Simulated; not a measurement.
# CdS (Greenockite): a sound gap and some common mistakes

A sound PBE run on CdS (Greenockite) is set beside faulty ones.

Program: an electronic-structure code. Level of theory: DFT, PBE, plane waves, PAW. Results are calculated unless marked as measured.

**1. Set-up**

It takes space group P6_3mc (No. 186, hexagonal). Conventional cell: a = 4.137 Å, b = 4.137 Å, c = 6.714 Å, α = 90.00°, β = 90.00°, γ = 120.00°. Nearest to Cd lie 4 S at 2.52 to 2.53 Å. Nearest to S lie 4 Cd at 2.52 to 2.53 Å. Farther neighbours and most contacts between anions are not listed.

The cell and positions come from the Crystallography Open Database and are kept as given unless a step says otherwise. The default PAW set here is soft_2. Its files were made with PBE.

**2. The sound run: PBE bands**

The cheap functional maps the bands first; the places of the edges decide which points the dearer methods must see.

Input file input.yaml:

```yaml
crystal:
  lattice:
    - [4.137, 0.0, 0.0]
    - [-2.0685, 3.5827470955, 0.0]
    - [0.0, 0.0, 6.7144]
  atoms:
    - { symbol: Cd, position: [0.6666666667, 0.3333333333, 0.0] }
    - { symbol: Cd, position: [0.3333333333, 0.6666666667, 0.5] }
    - { symbol: S, position: [0.6666666667, 0.3333333333, 0.375] }
    - { symbol: S, position: [0.3333333333, 0.6666666667, 0.875] }
kpoints:
  mp_grid: { grid: [6, 6, 4] }
  band_path:
    path:
      - [[0.0, 0.0, 0.0], [0.5, 0.0, 0.0], [0.33333333, 0.33333333, 0.0], [0.0, 0.0, 0.0], [0.0, 0.0, 0.5], [0.5, 0.0, 0.5], [0.33333333, 0.33333333, 0.5], [0.0, 0.0, 0.5]]
      - [[0.5, 0.0, 0.5], [0.5, 0.0, 0.0]]
      - [[0.33333333, 0.33333333, 0.5], [0.33333333, 0.33333333, 0.0]]
    npoints: 10
hamiltonian:
  xc: pbe
scf:
  occupations: { method: fermi_dirac, width: 0.02 }
  n_extra_bands: 5
output:
  eigenvalues: true
  write_density: true
  write_potential: true
  elf: true
  volumetric_format: npy
```

Run with:

```bash
dft run input.yaml --threads 3 --pin off --max-ram 92160MiB --backend cuda --events-out ev --progress --plain --runs-dir out --devices 1 --max-vram 13GiB
```

Numbers of over 12 decimals in the logs are rounded to 6 here.

Log:

```text
scf.n_extra_bands = 5 over 26 filled bands (N_el = 52.0): the run solves 31 bands
GPUs: using 1 of 1 available (devices: 1).
Engine: dft, x86_64-unknown-linux-gnu
Pseudopotentials: kind: paw
Pseudopotential: Cd, paw, valence charge 20, recommended cutoff 420 eV (normal), Cd.paw
Pseudopotential: S, paw, valence charge 6, recommended cutoff 420 eV (normal), S.paw
Functional definition: PBE
  parameter kappa = 0.804
  parameter beta = 0.066725
  exchange = pbe_x(kappa = kappa, mu = beta*pi^2/3)
  correlation = pbe_c(beta = beta)
device memory: the entry about to start is reckoned to put 1.3 GiB on a device that reports 40.8 GiB free (of which the cap on the GPU budget leaves the run 13.0 GiB)
GPU FFT provider: cuFFT
GPU libraries: cuBLAS 13.8.2, cuFFT 12.4.0, cuSOLVER 12.3.4
Crystal: 4 atoms, lattice volume = 99.520 Å³
Basis set: ecut = 420 eV, 1943 PW (Γ)
Bands: 31, of which v1, the nominal top of the filled ones, is band 26 counted from 1 (25 counted from 0)
Symmetry: 12 space group operations
Space group: P63mc (ITA 186), of the structure as read, at distance tolerance 4.6e-5 Å
k-points: 21 of 144 (time reversal used)
Non-local potential: Cd, projectors of the file, l = 0: 3, l = 1: 2, l = 2: 2, l = 3: 1
Non-local potential: S, projectors of the file, l = 0: 2, l = 1: 2, l = 2: 2
PAW form: soft (Blöchl's): semilocal exchange-correlation on the pseudo side does not see the compensation charge
PAW one-centre angular grid: Cd, 590 points (default); XC on 64 Gauss nodes
PAW one-centre angular grid: S, 110 points (default); XC on 64 Gauss nodes
Initial density: superposition of atomic densities (neutral atoms: chi_scale 0, normalization atom), corrected by the library's trained network
Initial wavefunctions: pseudopotential atomic-orbital guess
GPU buffer pool allocated for 40500 grid points (all kernels)
GPU transforms: local potential and band sums: pruned to the plane-wave sphere, on 27×27×45
Functional: x = pbe(κ = 0.804, μ = 0.219515), c = pbe(β = 0.066725)
SCF iter   1: F=—  HF=-18315.619153 eV  |F-HF|=—  |Δ(HF+E_count)|=         —  Δρ=6.01e-4  dr2=4.17e-4  ethr=1.77e-3  ⟨swp⟩=6.2  Hψ=2601  notcnv=0
preconditioner: auto → Resta (q_TF=auto, 2.449 Å⁻¹)  ε∞=4.9  [insulator: Δε(μ)=1.213 eV  Ē_g=11.318 eV  σ=0.020 eV  W_gap=1.00  n_scr=22 (ndim 8)  ℏωp=22.3 eV  f_vac=0.127  D(μ)=0.00/eV (n_scr^D=0)  ε∞_Penn≈4.9]
SCF iter   2: F=—  HF=-18315.620566 eV  |F-HF|=—  |Δ(HF+E_count)|=   1.41e-3  Δρ=2.84e-4  dr2=8.86e-5  ethr=8.01e-7  ⟨swp⟩=2.8  Hψ=1440  notcnv=0  defer=12
SCF iter   3: F=—  HF=-18315.621946 eV  |F-HF|=—  |Δ(HF+E_count)|=   1.38e-3  Δρ=1.08e-4  dr2=9.82e-6  ethr=1.70e-7  ⟨swp⟩=2.0  Hψ=1008  notcnv=0  defer=12
SCF iter   4: F=—  HF=-18315.621969 eV  |F-HF|=—  |Δ(HF+E_count)|=   2.24e-5  Δρ=3.97e-5  dr2=1.54e-6  ethr=1.89e-8  ⟨swp⟩=2.0  Hψ=1008  notcnv=0  defer=12
iter 5 did not close the SCF: its close was put off for the readings that it lacked (scf_convergence_deferred on its scf_iter line)
SCF iter   5: F=-18315.621972 eV  HF=-18315.621972 eV  |F-HF|=1.46e-7  |Δ(HF+E_count)|=   3.18e-6  Δρ=8.55e-6  dr2=9.61e-8  ethr=2.96e-9  ⟨swp⟩=2.0  Hψ=1008  notcnv=0  defer=12
SCF iter   6: F=-18315.621972 eV  HF=-18315.621972 eV  |F-HF|=8.70e-9  |Δ(HF+E_count)|=   1.58e-7  Δρ=2.52e-6  dr2=8.89e-9  ethr=1.85e-10  ⟨swp⟩=5.0  Hψ=2342  notcnv=0
SCF 1 converged in 6 iterations: F = -18315.621972 eV  dr2 = 8.89e-9
[...]
device memory: the entry about to start is reckoned to put 1.5 GiB on a device that reports 39.4 GiB free (of which the cap on the GPU budget leaves the run 13.0 GiB)
NSCF: frozen V_eff on 93 k-points
SCF converged after 6 iterations
Free energy (F): -18315.621972 eV
Harris-Foulkes:  -18315.621972 eV  (|F-HF|=8.70e-9)
Internal energy: -18315.621972 eV  (E = F + TS)
E sigma→0 (E₀):  -18315.621972 eV
Fermi energy:    7.483841 eV
--- Per-component energies (eV) ---
  E_band       = -1014.929642
  E_kinetic    = 1223.982297
  E_local      = -8043.200594  (includes V_loc(G=0)·N_el)
  E_nonlocal   = 124.335145
  E_hartree    = 3694.470490
  E_xc         = -547.926912
  E_vxc        = -618.414213  (∫ρ·V_xc dr)
  E_paw        = -9367.586644  (= ΣΔE_a)
  E_vpaw       = -1090.578297  (= ΣTr[D̂ρ^β])
  E_aug_tail   = 0.000032  (compensation charges beyond the density's cutoff)
  E_ewald      = -5399.695785
  E_smearing   = -0.000000  (= −TS)
  E_closure    = -0.000000  (closes the sum)
  Σ components = -18315.621972   (vs F -18315.621972, Δ=0.00e0)
--- Band table (eV; the first three rows and the last of 21) ---
  k-point 0: bands = [... 22 lower, 6.0976, 6.8235, 6.8671, 6.8671, 8.0855, 9.6692, 13.3244, 13.3244, ... 1 higher]
  k-point 1: bands = [... 22 lower, 6.2037, 6.2037, 6.7472, 6.7472, 8.9710, 9.7438, 13.1713, 13.3938, ... 1 higher]
  k-point 2: bands = [... 22 lower, 6.4686, 6.4686, 6.4686, 6.4686, 9.7289, 9.7289, 13.0502, 13.0502, ... 1 higher]
  k-point 20: bands = [... 22 lower, 4.4530, 4.4530, 5.7460, 5.7460, 11.2759, 11.2759, 12.9577, 12.9577, ... 1 higher]
```

The job ended after 9.8 s (1 × NVIDIA H100 80GB HBM3 (shared by 6 runs) with 3 threads of AMD EPYC 7R13 (Zen 3), shared host; peak memory 0.92 GiB).

In the SCF lines HF is the Harris–Foulkes energy and dr2 the Hartree energy of the density residual, in eV; the loop may stop once dr2 is under the threshold and the program's other checks hold. Hψ counts applications of the Hamiltonian.

Numbers from this step:

* filled bands: 26
* gap: 1.218 eV
* valence top at: Γ
* conduction bottom at: Γ
* least direct gap: 1.218 eV

The gap is direct, at Γ.

**3. Faulty input 1**

input.yaml, the sections that differ from step 2:

```yaml
kpoints:
  mp_grid: { grid: [1, 1, 1] }
output:
  eigenvalues: true
# crystal, hamiltonian, scf: as in step 2
```

Log:

```text
[...]
GPUs: using 1 of 1 available (devices: 1).
[...]
GPU FFT provider: cuFFT
GPU libraries: cuBLAS 13.8.2, cuFFT 12.4.0, cuSOLVER 12.3.4
Crystal: 4 atoms, lattice volume = 99.520 Å³
Basis set: ecut = 420 eV, 1943 PW (Γ)
Bands: 31, of which v1, the nominal top of the filled ones, is band 26 counted from 1 (25 counted from 0)
Symmetry: 12 space group operations
[...]
k-points: 1
[...]
GPU buffer pool allocated for 40500 grid points (all kernels)
[...]
SCF iter   1: F=—  HF=-18305.436252 eV  |F-HF|=—  |Δ(HF+E_count)|=         —  Δρ=4.01e-2  dr2=2.60e0  ethr=1.77e-3  ⟨swp⟩=7.0  Hψ=131  notcnv=0
[...]
SCF iter   9: F=-18304.604820 eV  HF=-18304.604820 eV  |F-HF|=1.23e-8  |Δ(HF+E_count)|=   1.27e-7  Δρ=6.30e-6  dr2=4.07e-8  ethr=1.92e-10  ⟨swp⟩=3.0  Hψ=76  notcnv=0
SCF 1 converged in 9 iterations: F = -18304.604820 eV  dr2 = 4.07e-8
[...]
SCF converged after 9 iterations
Free energy (F): -18304.604820 eV
[...]
Internal energy: -18304.604820 eV  (E = F + TS)
E sigma→0 (E₀):  -18304.604820 eV
Entropy (-TS):   -0.000000 eV (-0.000 meV/atom)
Fermi energy:    8.215130 eV
[...]
--- Band table (eV) ---
  k-point 0: bands = [... 22 lower, 7.0411, 7.7446, 7.8958, 7.8958, 8.5206, 9.9682, 13.5862, 13.5862, ... 1 higher]
```

Run time: 4.4 s. Hardware: 1 × NVIDIA H100 80GB HBM3 (shared by 6 runs) with 3 threads; peak memory 0.83 GiB; 2.9 s of CPU time.

It printed:

- Fermi energy: 8.215 eV
- gap: 0.6248 eV
- least direct gap: 0.6248 eV

Q: What is wrong here?

The run ended normally, though the input holds a fault or crude settings.

The fault: gap read at the zone centre alone. One k point gives a poor density, and only the levels at Γ. The gap by band count reads 0.62 eV against 1.22 eV.

**4. Faulty input 2**

input.yaml, as its differences from that of step 3:

```diff
@@ -11,3 +11,3 @@
 kpoints:
-  mp_grid: { grid: [1, 1, 1] }
+  mp_grid: { grid: [3, 3, 3] }
 hamiltonian:
@@ -19 +19,5 @@
   eigenvalues: true
+  write_density: true
+  write_potential: true
+  elf: true
+  volumetric_format: npy
```

Log:

```text
[...]
GPUs: using 1 of 1 available (devices: 1).
[...]
GPU FFT provider: cuFFT
GPU libraries: cuBLAS 13.8.2, cuFFT 12.4.0, cuSOLVER 12.3.4
Crystal: 4 atoms, lattice volume = 99.520 Å³
Basis set: ecut = 420 eV, 1943 PW (Γ)
Bands: 31, of which v1, the nominal top of the filled ones, is band 26 counted from 1 (25 counted from 0)
Symmetry: 12 space group operations
[...]
k-points: 6 of 27 (time reversal used)
[...]
GPU buffer pool allocated for 40500 grid points (all kernels)
[...]
SCF iter   1: F=—  HF=-18315.467012 eV  |F-HF|=—  |Δ(HF+E_count)|=         —  Δρ=1.64e-3  dr2=3.29e-3  ethr=1.77e-3  ⟨swp⟩=6.2  Hψ=751  notcnv=0
[...]
SCF iter   7: F=-18315.469375 eV  HF=-18315.469375 eV  |F-HF|=1.21e-8  |Δ(HF+E_count)|=   2.49e-7  Δρ=2.13e-6  dr2=6.19e-9  ethr=1.92e-10  ⟨swp⟩=6.3  Hψ=555  notcnv=0
SCF 1 converged in 7 iterations: F = -18315.469375 eV  dr2 = 6.19e-9
[...]
SCF converged after 7 iterations
Free energy (F): -18315.469375 eV
[...]
Internal energy: -18315.469375 eV  (E = F + TS)
E sigma→0 (E₀):  -18315.469375 eV
Fermi energy:    7.515536 eV
[...]
--- Band table (eV; the first three rows and the last of 6) ---
  k-point 0: bands = [... 22 lower, 6.1368, 6.8587, 6.9093, 6.9093, 8.1071, 9.6830, 13.3375, 13.3375, ... 1 higher]
  k-point 1: bands = [... 22 lower, 6.3198, 6.3198, 6.7054, 6.7054, 9.3382, 9.7951, 13.0176, 13.4733, ... 1 higher]
  k-point 2: bands = [... 22 lower, 4.3716, 5.2731, 6.0703, 6.3509, 10.3350, 10.8895, 12.2548, 13.1045, ... 1 higher]
  k-point 5: bands = [... 22 lower, 4.1382, 4.8624, 5.5992, 5.5992, 11.4971, 11.4971, 12.2704, 13.4770, ... 1 higher]
```

It took 6.7 s on 1 × NVIDIA H100 80GB HBM3 (shared by 6 runs) with 3 threads; peak memory 0.91 GiB.

It printed:

* Fermi energy: 7.516 eV
* gap: 1.198 eV
* least direct gap: 1.198 eV

What is wrong here?

The run ended normally, though the input holds a fault or crude settings.

The fault: gap read off a coarse mesh, no band path. The gap is then the least over a few points, which may miss the edges; the density is rough too. The gap by band count reads 1.20 eV against 1.22 eV.

**5. Faulty input 3**

input.yaml, as its differences from that of step 4:

```diff
@@ -11,7 +11,7 @@
 kpoints:
-  mp_grid: { grid: [3, 3, 3] }
+  mp_grid: { grid: [6, 6, 4] }
 hamiltonian:
-  xc: pbe
+  xc: hse
 scf:
-  occupations: { method: fermi_dirac, width: 0.02 }
+  occupations: { method: fixed }
   n_extra_bands: 5
@@ -19,5 +19 @@
   eigenvalues: true
-  write_density: true
-  write_potential: true
-  elf: true
-  volumetric_format: npy
```

Run with:

```bash
dft run input.yaml --threads 3 --pin off --max-ram 92160MiB --backend cpu --events-out ev --progress --plain --runs-dir out
```

Log:

```text
Error: YAML parse error: error: line 14 column 7: hamiltonian.xc: unknown variant `hse`, expected one of `lda`, `lda-pw`, `pw92`, `pbe`, `pbesol`, `rpbe`, `revpbe`, `blyp`, `pbe0`, `revpbe0`, `b3lyp`, `b3lyp5`, `hse06`, `wpbeh`, `hiss`, `lc_wpbe`, `cam_b3lyp`, `hf`, `r2scan`, `r2scanh`, `r2scan0`, `r2scan50`
  --> <input>:14:7
   |
12 |   mp_grid: { grid: [6, 6, 4] }
13 | hamiltonian:
14 |   xc: hse
   |       ^ hamiltonian.xc: unknown variant `hse`, expected one of `lda`, `lda-pw`, `pw92`, `pbe`, `pbesol`, `rpbe`, `revpbe`, `blyp`, `pbe0`, `revpbe0`, `b3lyp`, `b3lyp5`, `hse06`, `wpbeh`, `hiss`, `lc_wpbe`, `cam_b3lyp`, `hf`, `r2scan`, `r2scanh`, `r2scan0`, `r2scan50`
15 | scf:
16 |   occupations: { method: fixed }
   |
```

Elapsed: 0.05 s, on 3 threads; peak memory 0.027 GiB.

Question: What is wrong here?

The run ended with an error.

The program's message: “Error: YAML parse error: error: line 14 column 7: hamiltonian.xc: unknown variant `hse`, expected one of `lda`, `lda-pw`, `pw92`, `pbe`, `pbesol`, `rpbe`, `revpbe`, `blyp`, `pbe0`, `revpbe0`, `b3lyp`, …”

The fault: a key or word of another program. The word belongs to another program; here the wavefunction cutoff is basis.ecutwfc, the mesh kpoints.mp_grid and the screened hybrid hse06.

**6. Faulty input 4**

input.yaml, the sections that differ from step 5:

```yaml
kpoints:
  mp_grid: { grid: [6, 6, 4] }
  band_path:
    path:
      - [0.0, 0.0, 0.0]
      - [0.5, 0.0, 0.0]
      - [0.33333333, 0.33333333, 0.0]
      - [0.0, 0.0, 0.5]
      - [0.5, 0.0, 0.5]
      - [0.33333333, 0.33333333, 0.5]
    npoints: 1
hamiltonian:
  xc: pbe
scf:
  occupations: { method: fermi_dirac, width: 0.05 }
  n_extra_bands: 5
  max_iter: 60
total_charge: -1
# crystal, output: as in step 5
```

Run with:

```bash
dft run input.yaml --threads 3 --pin off --max-ram 92160MiB --backend cuda --events-out ev --progress --plain --runs-dir out --devices 1 --max-vram 13GiB
```

Log:

```text
[...]
GPUs: using 1 of 1 available (devices: 1).
[...]
GPU FFT provider: cuFFT
GPU libraries: cuBLAS 13.8.2, cuFFT 12.4.0, cuSOLVER 12.3.4
Crystal: 4 atoms, lattice volume = 99.520 Å³
Basis set: ecut = 420 eV, 1943 PW (Γ)
Bands: 32, of which v1, the nominal top of the filled ones, is band 27 counted from 1 (26 counted from 0)
Symmetry: 12 space group operations
[...]
k-points: 21 of 144 (time reversal used)
[...]
GPU buffer pool allocated for 40500 grid points (all kernels)
[...]
SCF iter   1: F=—  HF=-18308.942562 eV  |F-HF|=—  |Δ(HF+E_count)|=         —  Δρ=1.01e-1  dr2=9.95e0  ethr=1.77e-3  ⟨swp⟩=6.0  Hψ=2728  notcnv=0
[...]
SCF iter  10: F=-18305.765277 eV  HF=-18305.765277 eV  |F-HF|=1.25e-9  |Δ(HF+E_count)|=   1.14e-8  Δρ=1.55e-6  dr2=2.76e-9  ethr=1.89e-10  ⟨swp⟩=3.1  Hψ=1674  notcnv=0
SCF 1 converged in 10 iterations: F = -18305.765277 eV  dr2 = 2.76e-9
[...]
NSCF: frozen V_eff on 6 k-points
SCF converged after 10 iterations
Free energy (F): -18305.765277 eV
[...]
Internal energy: -18305.745795 eV  (E = F + TS)
E sigma→0 (E₀):  -18305.755536 eV
Entropy (-TS):   -0.019483 eV (-4.871 meV/atom)
Fermi energy:    10.193092 eV
[...]
--- Band table (eV; the first three rows and the last of 21) ---
  k-point 0: bands = [... 23 lower, 6.7854, 6.8325, 6.8325, 7.7970, 9.4294, 13.1074, 13.1074, 13.4436, ... 1 higher]
  k-point 1: bands = [... 23 lower, 6.1516, 6.7093, 6.7093, 8.7381, 9.5032, 12.9290, 13.1735, 13.1735, ... 1 higher]
  k-point 2: bands = [... 23 lower, 6.4232, 6.4232, 6.4232, 9.4917, 9.4917, 12.7660, 12.7660, 13.4531, ... 1 higher]
  k-point 20: bands = [... 23 lower, 4.3018, 5.6837, 5.6837, 11.0727, 11.0727, 12.5525, 12.5525, 13.1395, ... 1 higher]
```

It took 6.4 s on 1 × NVIDIA H100 80GB HBM3 (shared by 6 runs) with 3 threads; peak memory 0.92 GiB; 6.2 s of CPU time.

It printed:

```
Fermi energy : 10.19 eV
```

What is wrong here?

The run ended normally, though the input holds a fault or crude settings.

The fault: a charged cell. The added or removed charge fills or empties states, and the cell is no longer the neutral crystal; it is another system.

**7. Summary of results**

```
sound run                                : gap 1.22 eV
gap read at the zone centre alone        : converged, gap 0.62 eV
gap read off a coarse mesh, no band path : converged, gap 1.20 eV
a key or word of another program         : refused
a charged cell                           : converged
```

2 of the 4 faulty inputs ran to the end and printed a gap: a normal exit is no proof of a sound input, and warnings, forces and pressure in the log are worth a look. One did no harm to the gap here: gap read off a coarse mesh, no band path.

[Paths, hosts, dates, memory and timing lines, banners, echoed tables and standing remarks are left out of the program output.]

[Logs are printed without paths, hosts, clocks, repeated set-up lines and the standing remarks that a program may print on its own settings, such as how far it seeks lower states.]

[Runs of the session that timed out or met a known fault of the program may be left out.]

[Cells called generated may have been cut or substituted from an entry of the Crystallography Open Database or the Materials Project.]

[Hosts, paths, dates, database ids (printed as entryN), source tags and the programs' standing remarks are cut or masked in the printed files.]
